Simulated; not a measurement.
# TiSeS (model structure): what the settings do to the optical spectrum, part 2 of 2

Settings are changed, step by step, from a base run on TiSeS (model structure). The cell was made here by substitution or stacking, whether or not such a phase is known.

DFT, PBE, plane-wave PAW, default files, scalar-relativistic, independent-particle optical response without local fields.

So far. Step 5 (Functional PBEsol): The strongest peak goes from 1.28 to 1.25 eV, at about the same cost.

### Step 6. Sum at the mesh points, 20×20×1

How good is the plain sum over mesh points?

This step: DFT, PBE, plane-wave PAW, default files, scalar-relativistic, independent-particle optical response without local fields.

Contents of input.yaml:

```yaml
crystal:
  lattice:
    - [3.4739483637, 2.8e-09, 0.0]
    - [-1.7369741843, 3.008527533, 0.0]
    - [0.0, 0.0, 29.6108840094]
  atoms:
    - { symbol: Se, position: [0.6666666667, 0.3333333333, 0.3692370583] }
    - { symbol: Ti, position: [0.0, 0.0, 0.3142788026] }
    - { symbol: S, position: [0.3333333333, 0.6666666667, 0.2690577287] }
  periodic: [true, true, false]
kpoints:
  mp_grid: { grid: [12, 12, 1] }
scf:
  occupations: { method: fermi_dirac, width: 0.1 }
hamiltonian:
  xc: pbe
  pseudopotentials: { kind: paw }
output:
  optics:
    e_range: [0, 12]
    de: 0.05
    sigma: 0.1
    drude_damping: 0.05
    nscf_kmesh: { grid: [20, 20, 1] }
    kdotp_interpolation: "off"
    bands: { spectra_wanted_up_to: 12 }
```

Started as:

```sh
$ dft run input.yaml --threads 4 --pin off --max-ram 8192MiB --backend cpu --events-out ev --progress --plain --runs-dir out
```

Numbers of over 12 decimals in the logs are rounded to 6 here.

What it wrote:

```text
[...]
Crystal: 3 atoms, lattice volume = 309.477 Å³
Basis set: ecut = 420 eV, 6033 PW (Γ)
Bands: 21, of which v1, the nominal top of the filled ones, is band 17 counted from 1 (16 counted from 0)
[...]
k-points: 19 of 144 (time reversal used)
[...]
SCF 1 converged in 11 iterations: F = -8874.475929 eV  dr2 = 2.58e-12
[...]
SCF converged after 11 iterations
Free energy (F): -8874.475929 eV
[...]
Fermi energy:    -5.510916 eV
[...]
(head of the table of spectra)
# intraband_term = drude
# n_periodic_directions = 2
[...]
# eps1_interband_at_0_completed(xx yy zz) = 14.450599 14.450599 2.591880
# k_sum = mesh_points (output.optics.kdotp_interpolation: off)
# f_sum_interband_n_eff(xx yy zz) = 17.811263 17.811263 18.112968
# f_sum_interband_n_eff_momentum_only(xx yy zz) = 17.517444 17.517444 17.849117
# fermi_ev = -5.499736
# fermi_mp_grid = 20 20 1
# fermi_mp_shift = 0 0 0
# occupation_method = fermi_dirac
# smearing_width_ev = 1e-1
# intraband_participation_number = 18.602235 of 400 mesh points
# intraband_mesh_spread = 1.092630
# drude_damping_ev = 5e-2
[...]
# drude_plasma_energy_ev(xx yy zz) = 1.156489 1.156489 0.000000
# intraband_mesh_error_estimate(xx yy zz lowest highest) = +0.088926 +0.088926 none +0.088926 +0.088926
# f_sum_intraband_n_eff(xx yy zz) = 0.300191 0.300191 0.000000
# f_sum_n_eff(xx yy zz) = 18.111453 18.111453 18.112968 of n_electrons = 34.000000
```

Run time: 43 s. Hardware: 4 threads of Arm Neoverse V2, shared host; peak memory 1.2 GiB.

Numbers from this step:

```
spectra valid up to : 18.94 eV
```

The sum runs over mesh points 0.10 Å⁻¹ apart with no interpolation, so peaks are partly noise of the mesh, and the Drude plasma energy, a sum over the Fermi surface, isn't converged.

The absorbance of the free sheet has structure finer than the step of the table below, so its rows give means over 0.25 eV, whole bins alone (the curve runs from 0.3 to 12 eV). Peaks (eV: height): base run 1.300: 18.2, 3.850: 16.4, 5.500: 10.9, 7.650: 8.51, 10.100: 15.7; sum at the mesh points, 20×20×1 1.250: 16.5, 1.500: 14.4, 3.850: 16.5, 4.500: 14.8, 4.800: 13.9, 10.150: 15.6, 10.550: 14.1.

The runs together. The absorbance of the free sheet by photon energy; means over each step:

| photon energy (eV) | base run (%) | sum at the mesh points, 20×20×1 (%) |
| --- | --- | --- |
| 0.50 | 1.55 | 1.82 |
| 0.75 | 3.41 | 3.55 |
| 1.00 | 6.11 | 5.92 |
| 1.25 | 15.2 | 14.0 |
| 1.50 | 9.13 | 11.5 |
| 1.75 | 4.62 | 2.86 |
| 2.00 | 3.58 | 4.14 |
| 2.25 | 4.10 | 4.04 |
| 2.50 | 6.20 | 5.86 |
| 2.75 | 6.25 | 6.66 |
| 3.00 | 5.85 | 5.66 |
| 3.25 | 7.43 | 7.50 |
| 3.50 | 8.20 | 8.25 |
| 3.75 | 12.8 | 12.7 |
| 4.00 | 13.7 | 13.8 |
| 4.25 | 13.0 | 12.6 |
| 4.50 | 13.0 | 13.6 |
| 4.75 | 12.5 | 12.3 |
| 5.00 | 9.46 | 9.31 |
| 5.25 | 6.81 | 6.83 |
| 5.50 | 9.62 | 9.65 |
| 5.75 | 6.77 | 6.76 |
| 6.00 | 5.53 | 5.50 |
| 6.25 | 4.46 | 4.49 |
| 6.50 | 4.26 | 4.27 |
| 6.75 | 2.85 | 2.86 |
| 7.00 | 3.24 | 3.28 |
| 7.25 | 4.30 | 4.21 |
| 7.50 | 6.72 | 6.83 |
| 7.75 | 7.47 | 7.40 |
| 8.00 | 5.95 | 5.91 |
| 8.25 | 6.07 | 6.08 |
| 8.50 | 7.58 | 7.66 |
| 8.75 | 10.9 | 10.6 |
| 9.00 | 10.9 | 11.2 |
| 9.25 | 11.1 | 10.5 |
| 9.50 | 11.3 | 11.8 |
| 9.75 | 11.4 | 11.3 |
| 10.00 | 13.8 | 13.5 |
| 10.25 | 14.0 | 14.3 |
| 10.50 | 13.2 | 13.2 |
| 10.75 | 11.6 | 11.2 |
| 11.00 | 10.5 | 10.9 |
| 11.25 | 9.81 | 9.79 |
| 11.50 | 10.1 | 9.82 |
| 11.75 | 9.15 | 9.28 |

### Step 7. Line width, 0.03 eV

Only the lines' width or shape changes, not the transitions.

input.yaml, as its differences from that of step 6:

```diff
@@ -21,6 +21,5 @@
     de: 0.05
-    sigma: 0.1
+    sigma: 0.03
     drude_damping: 0.05
-    nscf_kmesh: { grid: [20, 20, 1] }
-    kdotp_interpolation: "off"
+    nscf_kmesh: { grid: [21, 21, 1] }
     bands: { spectra_wanted_up_to: 12 }
```

What it wrote:

```text
[...]
Crystal: 3 atoms, lattice volume = 309.477 Å³
Basis set: ecut = 420 eV, 6033 PW (Γ)
Bands: 21, of which v1, the nominal top of the filled ones, is band 17 counted from 1 (16 counted from 0)
[...]
k-points: 19 of 144 (time reversal used)
[...]
SCF 1 converged in 11 iterations: F = -8874.475929 eV  dr2 = 2.58e-12
[...]
SCF converged after 11 iterations
Free energy (F): -8874.475929 eV
[...]
Fermi energy:    -5.510916 eV
[...]
(head of the table of spectra)
# intraband_term = drude
# n_periodic_directions = 2
[...]
# eps1_interband_at_0_completed(xx yy zz) = 15.457170 15.457170 2.591137
# k_sum = mesh_cells
# eps2_relative_error = 0.0026
# drude_weight_relative_error = 0.0041
# eps1_interband_at_0_relative_error = 0.0037
# f_sum_interband_n_eff(xx yy zz) = 17.789000 17.789000 18.085590
# f_sum_interband_n_eff_momentum_only(xx yy zz) = 17.491935 17.491935 17.820422
# fermi_ev = -5.500037
# fermi_mp_grid = 21 21 1
# fermi_mp_shift = 0 0 0
# occupation_method = fermi_dirac
# smearing_width_ev = 1e-1
# drude_damping_ev = 5e-2
[...]
# drude_plasma_energy_ev(xx yy zz) = 1.120649 1.120649 0.000000
# f_sum_intraband_n_eff(xx yy zz) = 0.281873 0.281873 0.000000
# f_sum_n_eff(xx yy zz) = 18.070873 18.070873 18.085590 of n_electrons = 34.000000
```

It took 85 s on 4 threads; peak memory 2.1 GiB; 5.6 min of CPU time.

Read-outs, printed or worked out from the files:

```
strongest absorbance peak                           : 1.270 eV
peak absorbance                                     : 22.78 %
bands summed                                        : 64
spectra valid up to                                 : 18.97 eV
program's estimate of the k-sum error in Im epsilon : 0.26 %
electrons in the f-sum                              : 18.07
```

The absorbance of the free sheet has structure finer than the step of the table below, so its rows give means over 0.5 eV, whole bins alone (the curve runs from 0.3 to 12 eV). Peaks (eV: height): base run 1.30: 18.2, 3.85: 16.4, 5.50: 10.9, 7.65: 8.51, 10.10: 15.7; line width, 0.03 eV 1.25: 22.2, 3.35: 11.5, 3.85: 18.2, 4.35: 15.3, 5.50: 14.4, 10.10: 17.6, 11.55: 11.9.

The runs together. Absorbance of the free sheet against photon energy; means over each step:

| photon energy (eV) | base run (%) | line width, 0.03 eV (%) |
| --- | --- | --- |
| 1.0 | 7.46 | 7.25 |
| 1.5 | 10.1 | 10.1 |
| 2.0 | 3.78 | 3.72 |
| 2.5 | 5.80 | 5.80 |
| 3.0 | 6.03 | 5.91 |
| 3.5 | 8.81 | 8.64 |
| 4.0 | 13.8 | 13.9 |
| 4.5 | 13.0 | 13.1 |
| 5.0 | 9.47 | 9.44 |
| 5.5 | 8.31 | 8.25 |
| 6.0 | 5.61 | 5.66 |
| 6.5 | 3.88 | 3.81 |
| 7.0 | 3.31 | 3.30 |
| 7.5 | 6.56 | 6.67 |
| 8.0 | 6.15 | 6.05 |
| 8.5 | 8.04 | 8.07 |
| 9.0 | 10.9 | 10.9 |
| 9.5 | 11.2 | 11.2 |
| 10.0 | 13.5 | 13.6 |
| 10.5 | 13.0 | 13.0 |
| 11.0 | 10.6 | 10.6 |
| 11.5 | 9.71 | 9.61 |

The strongest peak goes from 1.28 to 1.27 eV, at about the same cost.

### Step 8. Outcome

| Property | Result |
| --- | --- |
| strongest absorbance peak | 1.28 eV |
| peak absorbance | 18.4 % |

What this shows: In the base run the highest peak of the absorbance, the carriers’ rise at the lowest energies apart, is 18.4 % of normally incident light, at 1.28 eV (E ∥ x, up to 12 eV). The carriers' damping of 0.05 eV is typed, not computed; it shapes the response at the lowest energies. The run has no spin polarisation; magnetic order or correlation, untested here, could change the spectrum. In the base run the cell is 29.6 Å high, and the in-plane polarisability is (ε − 1) times that height over 4π; a run in another cell uses its own height. The Fermi-Dirac width of 0.1 eV acts as an electron temperature of 1200 K in the carriers' term.

[Logs are printed without paths, hosts, clocks, repeated set-up lines and the standing remarks that a program may print on its own settings, such as how far it seeks lower states.]

[Hosts, paths, dates, database ids (printed as entryN), source tags and the programs' standing remarks are cut or masked in the printed files.]
